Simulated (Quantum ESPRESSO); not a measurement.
## AlRu: heat capacity C_V against temperature, fitted and tested on a withheld row

System: AlRu, 1 Al and 1 Ru in the cell, space group Pm-3m. Cell as run: a = 3.003, b = 3.003, c = 3.003 Å, angles 90.0, 90.0, 90.0°, 2 atoms. From the study “AlRu (Pm-3m): from the cell to the phonon bands”.

Method: DFT PBE, scalar-relativistic, plane waves, GBRV ultrasoft pseudopotentials (Quantum ESPRESSO 7.5). Settings shared by all rows: cutoff 40 Ry, 12×12×12 k-mesh, Marzari-Vanderbilt occupations, smearing width 0.02 Ry, 3×3×3 q-mesh, acoustic sum rule “crystal”, DOS mesh 15×15×15. These are harmonic frequencies at zero temperature: anharmonic shifts and linewidths and thermal expansion are left out. The runs are without spin polarisation, although the cell has an odd electron count or an open d or f shell, so a magnetic state was not tested.

Harmonic thermodynamic functions per atom, summed over the density of states scaled to three modes an atom; melting is ignored.

The table, with one value held back:

| temperature (K) | heat capacity C_V (J/mol-atom/K) |
| --- | --- |
| 0 | 0.00 |
| 50 | 3.78 |
| 100 | 11.53 |
| 200 | 19.60 |
| 300 | 22.29 |
| 400 | ? |
| 500 | 23.93 |
| 600 | 24.23 |
| 700 | 24.42 |
| 800 | 24.54 |
| 900 | 24.62 |
| 1000 | 24.68 |

**Question.** Fit the rows given and predict the heat capacity C_V at temperature = 400 K.

**Law.** At high temperature the harmonic heat capacity approaches 3R as C_V = 3R (1 − Θ²/20T² + b/T⁴), a parabola in 1/T², with Θ the second-moment Debye temperature. Only rows above 0.85 × 3R are used. In symbols, C_V = c0 + c1 w + c2 w², w = 10⁴/T², with heat capacity C_V in J/mol-atom/K.

**Fit.** Least squares on 7 rows gives c0 = 24.9396, c1 = -26.0118 and c2 = 19.4843.

| temperature (K) | w | computed | fit | computed − fit |
| --- | --- | --- | --- | --- |
| 300 | 0.11111 | 22.29 | 22.290 | 0.000 |
| 500 | 0.04 | 23.93 | 23.930 | 0.000 |
| 600 | 0.027778 | 24.23 | 24.232 | -0.002 |
| 700 | 0.020408 | 24.42 | 24.417 | 0.003 |
| 800 | 0.015625 | 24.54 | 24.538 | 0.002 |
| 900 | 0.012346 | 24.62 | 24.621 | -0.001 |
| 1000 | 0.01 | 24.68 | 24.681 | -0.001 |

The intercept, 24.94, stands against 3R = 24.94 J/(mol K). From the linear term, Θ = √(−20 × 10⁴ c1 / c0) = 457 K.

**Prediction.** At temperature = 400 K, w = 0.0625, so the law predicts 23.390 J/mol-atom/K. The computed value is 23.39 J/mol-atom/K, within one unit of its last digit of the prediction. The row lies between fitted rows, so this is an interpolation. The miss is of the size of the rounding of the printed values.

Wall times in the study that this comes from, which may hold more runs than are used here (PBE, AlRu, 2 atoms, k-mesh 12×12×12, cutoff 40 Ry, q-mesh 3×3×3), on shared hosts:

| program | run | hardware | wall time |
| --- | --- | --- | --- |
| Quantum ESPRESSO's ph.x | phonons by linear response | 4 MPI ranks of Intel Xeon Platinum 8259CL at 2.50GHz (Skylake/Cascade Lake) | 20 min |
| Quantum ESPRESSO's matdyn.x | phonon density of states, Eliashberg function | 1 thread of Intel Xeon Platinum 8259CL at 2.50GHz (Skylake/Cascade Lake) | 24 s |

Each time is that of one step. Some steps read the files of earlier runs, which need not all be listed here.

[Hosts, paths, dates, database ids (printed as entryN), source tags and the programs' standing remarks are cut or masked in the printed files.]
